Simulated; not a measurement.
# Preparing ZrO2 (P2_1/c) as a host crystal

Aim: the runs on the perfect crystal ZrO2 (P2_1/c) that a defect calculation needs first.

Calculated with an electronic-structure code; plane-wave PAW DFT, PBEsol; relaxation of the host's cell and atoms; PAW set soft_1, in the first sound run; inputs show where later runs differ.

Report form: the programs' logs are mostly left out.

## 1. The starting structure

Symmetry: P2_1/c, No. 14, monoclinic system. The conventional cell has a = 5.154 Å, b = 5.228 Å, c = 5.330 Å, α = 90.00°, β = 99.44°, γ = 90.00°. Nearest to Zr lie 7 O at 2.06 to 2.26 Å. Nearest to O lie 3 Zr at 2.06 to 2.16 Å. Nearest to O lie 4 Zr at 2.16 to 2.26 Å. Farther neighbours and most contacts between anions are not listed.

## 2. Host cell relaxation

Cell and atoms are relaxed together, until forces and stress fall under their thresholds.

Input file cell/input.yaml:

```yaml
crystal:
  lattice:
    - [5.1539878, 0.0, 0.0]
    - [0.0, 5.2281087, 0.0]
    - [-0.873866, 0.0, 5.2575678]
  atoms:
    - { symbol: Zr, position: [0.72369083, 0.95785343, 0.79040241] }
    - { symbol: Zr, position: [0.72369083, 0.54214657, 0.29040241] }
    - { symbol: Zr, position: [0.27630917, 0.45785343, 0.70959759] }
    - { symbol: Zr, position: [0.27630917, 0.04214657, 0.20959759] }
    - { symbol: O, position: [0.0692086, 0.16628806, 0.84382813] }
    - { symbol: O, position: [0.0692086, 0.33371194, 0.34382813] }
    - { symbol: O, position: [0.55069697, 0.25742044, 0.02139567] }
    - { symbol: O, position: [0.44930303, 0.75742044, 0.47860433] }
    - { symbol: O, position: [0.55069697, 0.24257956, 0.52139567] }
    - { symbol: O, position: [0.44930303, 0.74257956, 0.97860433] }
    - { symbol: O, position: [0.9307914, 0.66628806, 0.65617187] }
    - { symbol: O, position: [0.9307914, 0.83371194, 0.15617187] }
basis:
  ecutwfc: 420
  xc_grid: 2
hamiltonian:
  xc: pbesol
  pseudopotentials: { kind: paw, paw: { folder: soft_1 }, xc_functional: pbe }
kpoints:
  mp_grid: { grid: [6, 6, 5] }
scf:
  occupations: { method: fixed }
  max_iter: 100
relax:
  f_tol: 0.005
  max_steps: 60
  cell: {}
output:
  forces: true
  stress: true
checkpoint:
  write: "../cell.run"
  compress: false
  write_wavefunctions: false
  write_every: 100000
```

Started as:

```sh
> dft run input.yaml --threads 32 --pin off --max-ram 84787MiB --backend cpu --events-out ev --progress --plain --runs-dir out
```

Wall time 9.1 s (32 threads of Arm Neoverse V2, shared host); peak memory 1.6 GiB.

The steps of the relaxation:

```tsv
step	energy less that of the first step (eV)	largest force component (eV/Å)	pressure (GPa)	volume (Å³)
1	0.0000	0.0688	-3.25	141.67
2	-0.0263	0.0428	0.82	139.14
3	-0.0268	0.0230	0.04	139.65
4	-0.0269	0.0142	-0.04	139.69
5	-0.0272	0.0073	-0.01	139.64
6	-0.0274	0.0029	0.01	139.59
7	-0.0223	0.0029	-0.06	139.59
8	-0.0225	0.0009	0.00	139.54
9*	-0.0224	0.0009	0.00	139.54
```

Relaxation steps marked * repeat the geometry before them on a plane-wave basis chosen anew for their cell, so energy and pressure can jump there. The log counts 2 steps on a newly chosen plane-wave basis, not all of them marked here; energy and pressure can jump at such steps.

The run keeps the 4 symmetry operations that it works with, so distortions that break them were not tested.

```tsv
cell as run	before	after	change
a (Å)	5.154	5.128	-0.5 %
b (Å)	5.228	5.211	-0.3 %
c (Å)	5.330	5.296	-0.6 %
β (°)	99.44	99.61	+0.2 %
volume (Å³/atom)	11.81	11.63	-1.5 %
```

The atoms that moved most (Å, as changes of fractional coordinates times the final cell):

```tsv
atom	dx	dy	dz	length
O12	-0.006	0.014	0.013	0.020
O11	-0.006	-0.014	0.013	0.020
O6	0.006	0.014	-0.013	0.020
O5	0.006	-0.014	-0.013	0.020
Zr2	-0.004	0.006	0.001	0.007
Zr1	-0.004	-0.006	0.001	0.007
Zr4	0.004	0.006	-0.001	0.007
Zr3	0.004	-0.006	-0.001	0.007
```

This step gave:

- pressure: -0.003681 GPa

The relaxation ends with a largest force component of 8.8e-4 eV/Å and a pressure of 0.00 GPa.

## 3. Dielectric tensors of the host

The response to a uniform electric field gives the electronic dielectric tensor.

This step: plane-wave PAW DFPT, PBEsol; dielectric tensors, Born charges and zone-centre modes of the host; PAW set soft_1.

Input file eps/input.yaml:

```yaml
crystal:
  lattice:
    - [5.1279110277, 0.0, -0.0071124332]
    - [0.0, 5.2112233296, 0.0]
    - [-0.8767000182, 0.0, 5.2229367212]
  atoms:
    - { symbol: Zr, position: [0.7228482474, 0.9567280627, 0.7905263111] }
    - { symbol: Zr, position: [0.7228482474, 0.5432719373, 0.2905263111] }
    - { symbol: Zr, position: [0.2771517526, 0.4567280627, 0.7094736889] }
    - { symbol: Zr, position: [0.2771517526, 0.0432719373, 0.2094736889] }
    - { symbol: O, position: [0.0699776041, 0.1635265403, 0.8413487427] }
    - { symbol: O, position: [0.0699776041, 0.3364734597, 0.3413487427] }
    - { symbol: O, position: [0.5513388487, 0.257717972, 0.0204877835] }
    - { symbol: O, position: [0.4486611513, 0.757717972, 0.4795122165] }
    - { symbol: O, position: [0.5513388487, 0.242282028, 0.5204877835] }
    - { symbol: O, position: [0.4486611513, 0.742282028, 0.9795122165] }
    - { symbol: O, position: [0.9300223959, 0.6635265403, 0.6586512573] }
    - { symbol: O, position: [0.9300223959, 0.8364734597, 0.1586512573] }
basis:
  ecutwfc: 420
hamiltonian:
  xc: pbesol
  pseudopotentials: { kind: paw, paw: { folder: soft_1 }, xc_functional: pbe }
kpoints:
  mp_grid: { grid: [5, 5, 5] }
scf:
  occupations: { method: fixed }
  max_iter: 100
phonons:
  method: dfpt
  dielectric: true
  rigid_motions: translations
```

It took 45 s on 32 threads; peak memory 3 GiB.

Electronic dielectric tensor:

```
5.40 0.00 0.17
0.00 5.46 0.00
0.17 0.00 5.07
```

Static dielectric tensor:

```
23.33  0.00  1.23
 0.00 21.49  0.00
 1.23  0.00 17.10
```

The principal values of the electronic dielectric tensor are 5.00, 5.46 and 5.47. The principal values of the static dielectric tensor are 16.87, 21.49 and 23.57.

## 4. Defect free supercell relaxed in its symmetry

This cell, the one that will hold the defects, is built from the relaxed host. Its coarser k-points can move the atoms a little, so it is relaxed from the symmetric sites, as the reference for the test of stability.

This step: plane-wave PAW DFT, PBEsol; relaxation of the defect-free supercell in its symmetry; PAW set soft_1.

System of this step: ZrO2 (P2_1/c). The cell holds 96 atoms: 32 Zr and 64 O. Cell: a = 10.256 Å, b = 10.422 Å, c = 10.592 Å, α = 90.0°, β = 99.6°, γ = 90.0°.

Input file pristine.symmetric/input.yaml:

```yaml
crystal:
  lattice:
    - [10.2558220553, 0.0, -0.0142248664]
    - [0.0, 10.4224466592, 0.0]
    - [-1.7534000364, 0.0, 10.4458734424]
  atoms:
    - { symbol: Zr, position: [0.3614241237, 0.4783640314, 0.3952631556] }
    - { symbol: Zr, position: [0.3614241237, 0.2716359686, 0.1452631556] }
    - { symbol: Zr, position: [0.1385758763, 0.2283640314, 0.3547368444] }
    - { symbol: Zr, position: [0.1385758763, 0.0216359686, 0.1047368444] }
    - { symbol: O, position: [0.034988802, 0.0817632702, 0.4206743714] }
    - { symbol: O, position: [0.034988802, 0.1682367298, 0.1706743714] }
    - { symbol: O, position: [0.2756694244, 0.128858986, 0.0102438918] }
    - { symbol: O, position: [0.2243305756, 0.378858986, 0.2397561082] }
    - { symbol: O, position: [0.2756694244, 0.121141014, 0.2602438918] }
    - { symbol: O, position: [0.2243305756, 0.371141014, 0.4897561082] }
    - { symbol: O, position: [0.465011198, 0.3317632702, 0.3293256286] }
    - { symbol: O, position: [0.465011198, 0.4182367298, 0.0793256286] }
    - { symbol: Zr, position: [0.3614241237, 0.4783640314, 0.8952631556] }
    - { symbol: Zr, position: [0.3614241237, 0.2716359686, 0.6452631556] }
    - { symbol: Zr, position: [0.1385758763, 0.2283640314, 0.8547368444] }
    - { symbol: Zr, position: [0.1385758763, 0.0216359686, 0.6047368444] }
    - { symbol: O, position: [0.034988802, 0.0817632702, 0.9206743714] }
    - { symbol: O, position: [0.034988802, 0.1682367298, 0.6706743714] }
    - { symbol: O, position: [0.2756694244, 0.128858986, 0.5102438918] }
    - { symbol: O, position: [0.2243305756, 0.378858986, 0.7397561082] }
    - { symbol: O, position: [0.2756694244, 0.121141014, 0.7602438918] }
    - { symbol: O, position: [0.2243305756, 0.371141014, 0.9897561082] }
    - { symbol: O, position: [0.465011198, 0.3317632702, 0.8293256286] }
    - { symbol: O, position: [0.465011198, 0.4182367298, 0.5793256286] }
    - { symbol: Zr, position: [0.3614241237, 0.9783640314, 0.3952631556] }
    - { symbol: Zr, position: [0.3614241237, 0.7716359687, 0.1452631556] }
    - { symbol: Zr, position: [0.1385758763, 0.7283640313, 0.3547368444] }
    - { symbol: Zr, position: [0.1385758763, 0.5216359686, 0.1047368444] }
    - { symbol: O, position: [0.034988802, 0.5817632702, 0.4206743714] }
    - { symbol: O, position: [0.034988802, 0.6682367298, 0.1706743714] }
[... 60 atom lines left out ...]
    - { symbol: O, position: [0.7756694244, 0.628858986, 0.5102438918] }
    - { symbol: O, position: [0.7243305756, 0.878858986, 0.7397561082] }
    - { symbol: O, position: [0.7756694244, 0.621141014, 0.7602438918] }
    - { symbol: O, position: [0.7243305756, 0.871141014, 0.9897561082] }
    - { symbol: O, position: [0.965011198, 0.8317632702, 0.8293256286] }
    - { symbol: O, position: [0.965011198, 0.9182367298, 0.5793256286] }
basis:
  ecutwfc: 420
  xc_grid: 2
hamiltonian:
  xc: pbesol
  pseudopotentials: { kind: paw, paw: { folder: soft_1 }, xc_functional: pbe }
kpoints:
  mp_grid: { grid: [1, 1, 1] }
scf:
  occupations: { method: fermi_dirac, width: 0.01 }
  max_iter: 100
  lower_state_search: "off"
output:
  forces: true
relax:
  f_tol: 0.015
  max_steps: 60
  escape_saddle: false
checkpoint:
  write: "../pristine.symmetric.run"
  compress: false
  write_wavefunctions: false
  write_every: 100000
```

Started as:

```sh
> dft run input.yaml --threads 32 --pin off --max-ram 84787MiB --backend cuda --events-out ev --progress --plain --runs-dir out --max-vram 78GiB
```

Wall time 1.3 s (1 × NVIDIA GB200 with 32 threads); peak memory 1.1 GiB; 4.8 s of CPU time.

Hardly anything moved in the relaxation; the energy changed by under 0.2 meV an atom.

## 5. Defect free supercell relaxed from displaced atoms

This step: plane-wave PAW DFT, PBEsol; relaxation of the defect-free supercell from random displacements, a test of the host's stability; PAW set soft_1.

pristine.rattled/input.yaml, as its differences from pristine.symmetric/input.yaml of step 4:

```diff
@@ -59,6 +59,6 @@
   f_tol: 0.015
-  max_steps: 60
-  escape_saddle: false
+  max_steps: 120
+  random_displacement: { amplitude: 0.06, seed: 350 }
 checkpoint:
-  write: "../pristine.symmetric.run"
+  write: "../pristine.rattled.run"
   compress: false
```

Wall time 3.1 s (1 × NVIDIA GB200 with 32 threads); peak memory 1.2 GiB.

Relaxation path:

```tsv
step	energy less that of the first step (eV)	largest force component (eV/Å)
1	0.0000	1.8449
2	-1.7372	0.9550
3	-2.6032	0.0398
4	-2.6032	0.0398
5	-2.6069	0.0048
```

The relaxation ends 27 meV an atom lower than the displaced start, with a largest force component of 0.0048 eV/Å.

## 6. Host on a dense mesh

This step: plane-wave PAW DFT, PBEsol; single point of the defect-free host, a test of the k-point sampling; PAW set soft_1.

System of this step: ZrO2 (P2_1/c). It takes space group P2_1/c (No. 14, monoclinic). Conventional cell: a = 5.128 Å, b = 5.211 Å, c = 5.296 Å, α = 90.00°, β = 99.61°, γ = 90.00°. Zr has 7 O at 2.05 to 2.25 Å nearest. O has 3 Zr at 2.05 to 2.15 Å nearest. O has 4 Zr at 2.15 to 2.25 Å nearest. Farther neighbours and most contacts between anions are not listed.

dense/input.yaml, as its differences from eps/input.yaml of step 3:

```diff
@@ -20,2 +20,3 @@
   ecutwfc: 420
+  xc_grid: 2
 hamiltonian:
@@ -24,9 +25,11 @@
 kpoints:
-  mp_grid: { grid: [5, 5, 5] }
+  mp_grid: { grid: [6, 6, 6] }
 scf:
-  occupations: { method: fixed }
+  occupations: { method: fermi_dirac, width: 0.01 }
   max_iter: 100
-phonons:
-  method: dfpt
-  dielectric: true
-  rigid_motions: translations
+  lower_state_search: "off"
+checkpoint:
+  write: "../dense.run"
+  compress: false
+  write_wavefunctions: false
+  write_every: 100000
```

Started as:

```sh
> dft run input.yaml --threads 32 --pin off --max-ram 84787MiB --backend cpu --events-out ev --progress --plain --runs-dir out
```

The job ended after 2 s (32 threads; peak memory 1.4 GiB).

## 7. Defect free supercell at the zone centre

The supercell is run at the zone centre, to see how far that sampling misses the dense mesh.

System of this step: ZrO2 (P2_1/c). The cell holds 96 atoms: 32 Zr and 64 O. Cell: a = 10.256 Å, b = 10.422 Å, c = 10.592 Å, α = 90.0°, β = 99.6°, γ = 90.0°.

pristine.sampling_gamma/input.yaml, as its differences from pristine.rattled/input.yaml of step 5:

```diff
@@ -55,10 +55,4 @@
   lower_state_search: "off"
-output:
-  forces: true
-relax:
-  f_tol: 0.015
-  max_steps: 120
-  random_displacement: { amplitude: 0.06, seed: 350 }
 checkpoint:
-  write: "../pristine.rattled.run"
+  write: "../pristine.sampling_gamma.run"
   compress: false
```

Started as:

```sh
> dft run input.yaml --threads 32 --pin off --max-ram 84787MiB --backend cuda --events-out ev --progress --plain --runs-dir out --max-vram 78GiB
```

Run time: 1.5 s. Hardware: 1 × NVIDIA GB200 with 32 threads; peak memory 1 GiB.

## 8. What came out

```
primitive cell vectors, lengths                                      : 5.128, 5.211, 5.296 Å
electronic dielectric constant                                       : principal values (5.00, 5.46, 5.47)
static dielectric constant                                           : principal values (16.87, 21.49, 23.57)
gap on the k-mesh of the response run (PBEsol)                       : 3.63 eV
supercell relaxed in its symmetry less the displaced and relaxed one : 0.001 eV
energy an atom at the zone centre alone less that on the dense mesh  : 0.003 eV
```

What this shows: Step 5: The energy fell by 2.607 eV from the randomly displaced start; against the sites as typed, O59 ends farthest off, by 0.01 Å, once the mean shift is taken out. The displaced cell ends within 0.01 eV of the symmetric one relaxed in its symmetry, so no lower structure shows in this supercell. The k-mesh can miss the band edges, so this gap is an upper bound at this level. All at zero temperature.

[Logs are printed without paths, hosts, clocks, repeated set-up lines and the standing remarks that a program may print on its own settings, such as how far it seeks lower states.]

[Hosts, paths, dates, database ids (printed as entryN), source tags and the programs' standing remarks are cut or masked in the printed files.]

[Runs of the host that timed out are not shown.]

[For some hosts the program warned that the k-mesh of the response run may be too coarse for force constants and the static dielectric constant; such warnings are not always shown.]
